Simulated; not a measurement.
# Phonons of TiPd (Pm-3m) against volume, part 2 of 2

Aim: how the phonons of TiPd (Pm-3m) shift with volume, and the thermal expansion that follows.

DFT PBEsol, scalar-relativistic, plane waves, PAW; PAW set soft_1.

So far, highest frequency on the path or at a solved wavevector (cm⁻¹): step 2 (phonons on a q mesh) 246.

## 4. Phonons at the other volume, volume ratio 0.97

The phonons are repeated at this volume on the same k and q meshes.

Contents of input.yaml:

```yaml
crystal:
  lattice:
    - [3.1002881682, 0.0, 0.0]
    - [0.0, 3.1002881682, 0.0]
    - [0.0, 0.0, 3.1002881682]
  atoms:
    - { symbol: Ti, position: [0.5, 0.5, 0.5] }
    - { symbol: Pd, position: [0.0, 0.0, 0.0] }
kpoints:
  mp_grid: { grid: [16, 16, 16] }
hamiltonian:
  xc: pbesol
  pseudopotentials: { kind: paw, paw: { folder: soft_1 }, xc_functional: pbe }
scf:
  occupations: { method: methfessel_paxton, width: 0.2 }
output:
  eigenvalues: true
phonons:
  method: dfpt
  qmesh: [4, 4, 4]
  temperatures: { t_max: 1000, t_step: 50 }
  qpath:
    path:
      - [[0.0, 0.0, 0.0], [0.0, 0.5, 0.0], [0.5, 0.5, 0.0], [0.0, 0.0, 0.0], [0.5, 0.5, 0.5], [0.0, 0.5, 0.0]]
      - [[0.5, 0.5, 0.5], [0.5, 0.5, 0.0]]
    npoints: 10
```

Command:

```sh
$ dft run input.yaml --threads 4 --pin off --max-ram 10240MiB --backend cpu --events-out ev --progress --plain --runs-dir out
```

Numbers of over 12 decimals in the logs are rounded to 6 here.

What it wrote:

```text
[...]
Crystal: 2 atoms, lattice volume = 29.799 Å³
Basis set: ecut = 420 eV, 587 PW (Γ), exchange–correlation on 48×48×48 points (8 copies of the dense FFT grid, shifted against one another)
Bands: 19, of which v1, the nominal top of the filled ones, is band 15 counted from 1 (14 counted from 0)
Symmetry: 48 space group operations
k-points: 165 of 4096
[...]
SCF iter   1: F=—  HF=-9396.053536 eV  |F-HF|=—  |Δ(HF+E_count)|=         —  Δρ=6.24e-1  dr2=1.91e2  ethr=3.10e-3  ⟨swp⟩=5.0  Hψ=27078  notcnv=0
[...]
SCF iter  12: F=-9381.550037 eV  HF=-9381.550037 eV  |F-HF|=0.00e0  |Δ(HF+E_count)|=  5.46e-12  S|Δr|=    0.00e0  Δρ=1.61e-8  dr2=9.29e-14  ethr=1.00e-12  ⟨swp⟩=3.2  Hψ=12934  notcnv=0
SCF 1 converged in 12 iterations: F = -9381.550037 eV  dr2 = 9.29e-14
[...]
SCF iter   2: F=-9381.550037 eV  HF=-9381.550037 eV  |F-HF|=7.28e-12  |Δ(HF+E_count)|=   1.96e-9  S|Δr|=    0.00e0  Δρ=1.48e-7  dr2=7.38e-12  ethr=1.00e-12  ⟨swp⟩=1.6  Hψ=9751  notcnv=0
SCF 2 converged in 2 iterations: F = -9381.550037 eV  dr2 = 7.38e-12
[...]
NSCF: frozen V_eff on 165 k-points
[...]
SCF converged after 12 iterations
[...]
Free energy (F): -9381.550037 eV
[...]
Internal energy: -9381.548100 eV  (E = F + TS)
E sigma→0 (E₀):  -9381.549553 eV
Entropy (-TS):   -0.001937 eV (-0.968 meV/atom)
Fermi energy:    18.325848 eV
[...]
--- Band table (eV; the first three rows and the last of 165) ---
  k-point 0: bands = [... 11 lower, 15.0582, 15.0582, 15.0582, 18.8134, 18.8134, 20.6831, 20.6831, 20.6831, ... 4 higher]
  k-point 1: bands = [... 11 lower, 15.0448, 15.0448, 15.0732, 18.7638, 18.8315, 20.5703, 20.5703, 20.6581, ... 4 higher]
  k-point 2: bands = [... 11 lower, 15.0071, 15.0071, 15.1164, 18.6205, 18.8787, 20.2777, 20.2777, 20.5862, ... 4 higher]
  k-point 164: bands = [... 11 lower, 16.3283, 16.3283, 16.4248, 16.4248, 16.4248, 20.8895, 20.8895, 25.6102, ... 4 higher]
[...]
ASR residual: 1.406e-5 → 0.000e0 eV/Å²; symmetrization residual: 1.979e-6 eV/Å²
  ASR residual per site (eV/Å²): 5.02e-6 1.41e-5
  Γ frequencies (cm⁻¹): 0.00 0.00 0.00 190.42 190.42 190.42
--- Phonons (arbitrary-q DFPT): 10 irreducible q on the 4×4×4 mesh ---
[...]
interpolated dispersion: 62 rows × 6 modes
[...]
```

Wall time 11 min (4 threads of Arm Neoverse V1, shared host); peak memory 3.6 GiB; 42 min of CPU time.

Numbers from this step:

* sum-rule residual before enforcement: 1.41e-5 eV/Å²
* lowest frequency on the path: -92.33 cm⁻¹
* highest frequency on the path or at a solved wavevector: 260.6 cm⁻¹
* highest optical mode at the zone centre (no LO-TO term): 190.4 cm⁻¹
* lowest optical zone-centre mode: 190.4 cm⁻¹
* lowest mode on the q mesh (acoustic modes at Γ apart): -89.47 cm⁻¹

Frequencies (cm⁻¹) solved at each irreducible wavevector; negative means imaginary. Frequencies by wavevector, by row:

```
q in reciprocal lattice units  star  mode 1  mode 2  mode 3  mode 4  mode 5  mode 6
                        0 0 0     1       0       0       0   190.4   190.4   190.4
                     0 0 0.25     6    58.8    58.8    78.5   184.4   184.4   194.3
                     0 0 -0.5     3    90.1    92.9    92.9   176.7   176.7   254.4
                  0 0.25 0.25    12   -71.7    35.8    73.3   172.8   201.2   207.4
                  0 0.25 -0.5    12   -67.7     -46    81.7   170.9   215.3   260.6
                  0 -0.5 -0.5     3   -88.9   -88.9      56     170   256.2   256.2
               0.25 0.25 0.25     8   -89.5   -16.9   -16.9   196.3   196.3     206
               0.25 0.25 -0.5    12   -75.3   -53.1    75.5   185.9   200.6   252.9
               0.25 -0.5 -0.5     6   -39.9   -39.9    59.5   173.2     244     244
               -0.5 -0.5 -0.5     1    66.7    66.7    66.7   222.6   222.6   222.6
```

The highest optical mode at the zone centre (no LO-TO term) is 190.4 cm⁻¹, +15.2 cm⁻¹ against the base run.

## 5. Relaxing at another volume, volume ratio 1.03

The volume is scaled by 1.03 and held; symmetry leaves nothing to relax, so this is a single point. The modes can then be followed against volume.

input.yaml, the sections that differ from step 4:

```yaml
crystal:
  lattice:
    - [3.1629371315, 0.0, 0.0]
    - [0.0, 3.1629371315, 0.0]
    - [0.0, 0.0, 3.1629371315]
  atoms:
    - { symbol: Ti, position: [0.5, 0.5, 0.5] }
    - { symbol: Pd, position: [0.0, 0.0, 0.0] }
output:
  forces: true
  stress: true
  eigenvalues: true
# kpoints, hamiltonian, scf: as in step 4
# phonons: removed
```

What it wrote:

```text
[...]
Crystal: 2 atoms, lattice volume = 31.643 Å³
Basis set: ecut = 420 eV, 619 PW (Γ), exchange–correlation on 48×48×48 points (8 copies of the dense FFT grid, shifted against one another)
Bands: 19, of which v1, the nominal top of the filled ones, is band 15 counted from 1 (14 counted from 0)
Symmetry: 48 space group operations
[...]
k-points: 165 of 4096
[...]
--- Band table (eV; the first three rows and the last of 165) ---
  k-point 0: bands = [... 11 lower, 13.9541, 13.9541, 13.9541, 17.4582, 17.4582, 19.1699, 19.1699, 19.1699]
  k-point 1: bands = [... 11 lower, 13.9415, 13.9415, 13.9677, 17.4147, 17.4743, 19.0695, 19.0695, 19.1478]
  k-point 2: bands = [... 11 lower, 13.9062, 13.9062, 14.0072, 17.2883, 17.5153, 18.8077, 18.8077, 19.0843]
  k-point 164: bands = [... 11 lower, 15.1106, 15.1106, 15.2731, 15.2731, 15.2731, 19.3661, 19.3661, 23.8399]
[key lines of the parts left out:]
SCF converged after 11 iterations
Free energy (F): -9381.551661 eV
Fermi energy:    17.006536 eV
P = ⅓ Tr σ = -4.7273 GPa (-47.273 kbar)
```

Wall time 2.1 s (4 threads); peak memory 0.39 GiB; 7.6 s of CPU time.

This step gave:

| Quantity | Value |
| --- | --- |
| pressure | -4.727 GPa |
| volume per atom | 15.82 Å³ |

The run ends at a pressure of -4.73 GPa.

## 6. Phonons at the other volume, volume ratio 1.03

The phonons are repeated at this volume on the same k and q meshes.

input.yaml: that of step 5 with these lines changed.

```diff
@@ -16,4 +16,11 @@
 output:
-  forces: true
-  stress: true
   eigenvalues: true
+phonons:
+  method: dfpt
+  qmesh: [4, 4, 4]
+  temperatures: { t_max: 1000, t_step: 50 }
+  qpath:
+    path:
+      - [[0.0, 0.0, 0.0], [0.0, 0.5, 0.0], [0.5, 0.5, 0.0], [0.0, 0.0, 0.0], [0.5, 0.5, 0.5], [0.0, 0.5, 0.0]]
+      - [[0.5, 0.5, 0.5], [0.5, 0.5, 0.0]]
+    npoints: 10
```

What it wrote:

```text
[...]
Crystal: 2 atoms, lattice volume = 31.643 Å³
Basis set: ecut = 420 eV, 619 PW (Γ), exchange–correlation on 48×48×48 points (8 copies of the dense FFT grid, shifted against one another)
Bands: 19, of which v1, the nominal top of the filled ones, is band 15 counted from 1 (14 counted from 0)
Symmetry: 48 space group operations
k-points: 165 of 4096
[...]
k-point 164: bands = [... 11 lower, 15.1106, 15.1106, 15.2731, 15.2731, 15.2731, 19.3661, 19.3661, 23.8399, ... 4 higher]
[...]
ASR residual: 4.549e-5 → 0.000e0 eV/Å²; symmetrization residual: 8.180e-7 eV/Å²
  ASR residual per site (eV/Å²): 4.74e-7 4.55e-5
  Γ frequencies (cm⁻¹): 0.00 0.00 0.00 160.34 160.34 160.34
--- Phonons (arbitrary-q DFPT): 10 irreducible q on the 4×4×4 mesh ---
[...]
interpolated dispersion: 62 rows × 6 modes
[...]
[key lines of the parts left out:]
SCF converged after 12 iterations
Free energy (F): -9381.551661 eV
Fermi energy:    17.006537 eV
```

Run time: 11 min. Hardware: 4 threads; peak memory 3.8 GiB.

Numbers from this step:

```
sum-rule residual before enforcement                    : 4.55e-5 eV/Å²
lowest frequency on the path                            : -86.15 cm⁻¹
highest frequency on the path or at a solved wavevector : 232.2 cm⁻¹
highest optical mode at the zone centre (no LO-TO term) : 160.3 cm⁻¹
lowest optical zone-centre mode                         : 160.3 cm⁻¹
lowest mode on the q mesh (acoustic modes at Γ apart)   : -84.09 cm⁻¹
```

The highest optical mode at the zone centre (no LO-TO term) is 160.3 cm⁻¹, -14.9 cm⁻¹ against the base run.

## 7. Grüneisen parameters

The Grüneisen parameter of a mode is minus the logarithmic change of its frequency with volume, −d ln ω / d ln V; weighted by heat capacity it gives the expansion.

Numbers from this step:

```
bulk modulus : 171.6 GPa
```

The phonon branches at the labelled points (cm⁻¹):

```
    point  branch 1  branch 2  branch 3  branch 4  branch 5  branch 6
        Γ         0         0         0       175       175       175
  halfway        54        54        71       172       172       182
        X        78        84        84       167       167       243
  halfway       -66       -44        72       160       200       245
        M       -85       -85        43       158       238       238
  halfway       -67        24        67       161       190       190
        Γ         0         0         0       175       175       175
  halfway       -87       -23       -23       182       182       192
        R        51        51        51       210       210       210
  halfway       -74       -52        64       175       185       237
        X        78        84        84       167       167       243
jump to R        51        51        51       210       210       210
  halfway       -45       -45        45       161       228       228
        M       -85       -85        43       158       238       238
```

The same for volume x 0.97:

```
point  branch 1  branch 2  branch 3  branch 4  branch 5  branch 6
    Γ         0         0         0       190       190       190
    X        90        93        93       177       177       254
    M       -89       -89        56       170       256       256
    Γ         0         0         0       190       190       190
    R        67        67        67       222       222       222
    X        90        93        93       177       177       254
    R        67        67        67       222       222       222
    M       -89       -89        56       170       256       256
```

The same for volume x 1.03:

```
point  branch 1  branch 2  branch 3  branch 4  branch 5  branch 6
    Γ         0         0         0       160       160       160
    X        66        76        76       157       157       231
    M       -81       -81        26       147       221       221
    Γ         0         0         0       160       160       160
    R        31        31        31       198       198       198
    X        66        76        76       157       157       231
    R        31        31        31       198       198       198
    M       -81       -81        26       147       221       221
```

The first set of phonon branches as a text plot (rows in cm⁻¹):

```
    253 |
    239 |      ***********                         *******    ***
    224 |            **  **                      **        ***
    209 |     *     *      **              *******        *
    194 |    *     *         *          ****      **
    180 |****     *           ***********          *****   **
    165 | **************** ******* ****              *****   *
    150 |                 *                                   ***
    136 |
    121 |
    106 |
     92 |       **                                       *
     77 |   ********           *    *                *****
     62 |    *      **   ****** *    **           ***  **
     47 |  **     *   ***      *   *        ******        *******
     33 | **                    **         * *   *     *   *
     18 |**       **         *   *       **      *    *
      3 |                         *
    -11 |                        * *
    -26 |                           *   *                   *
    -41 |          *            *    ***    *     *  *       *
    -56 |           *      ** **       *           ** *
    -70 |           **    ****             *       ***        *
    -85 |            *****              ***                    **
         Γ      X      M          Γ            R        X|R     M
```

## 8. Results

```json
{"bulk modulus": "172 GPa"}
```

**Reading.** No expansion is given, because modes are imaginary at one volume or more. The highest optical mode at Γ goes from 190 to 160 cm⁻¹ as the cell grows, a Grüneisen parameter of 2.86. Branches are matched by rank, so values near crossings are rough. With no gap, or one that is small against the smearing, the frequencies hang on the k mesh and the smearing, most of all near Kohn anomalies. The PAW files were made for PBE and serve the other functionals too. A phonon run warned that its eigensolver left some bands unconverged in a pass.

[Logs are printed without paths, hosts, clocks, repeated set-up lines and the standing remarks that a program may print on its own settings, such as how far it seeks lower states.]

[Hosts, paths, dates, database ids (printed as entryN), source tags and the programs' standing remarks are cut or masked in the printed files.]
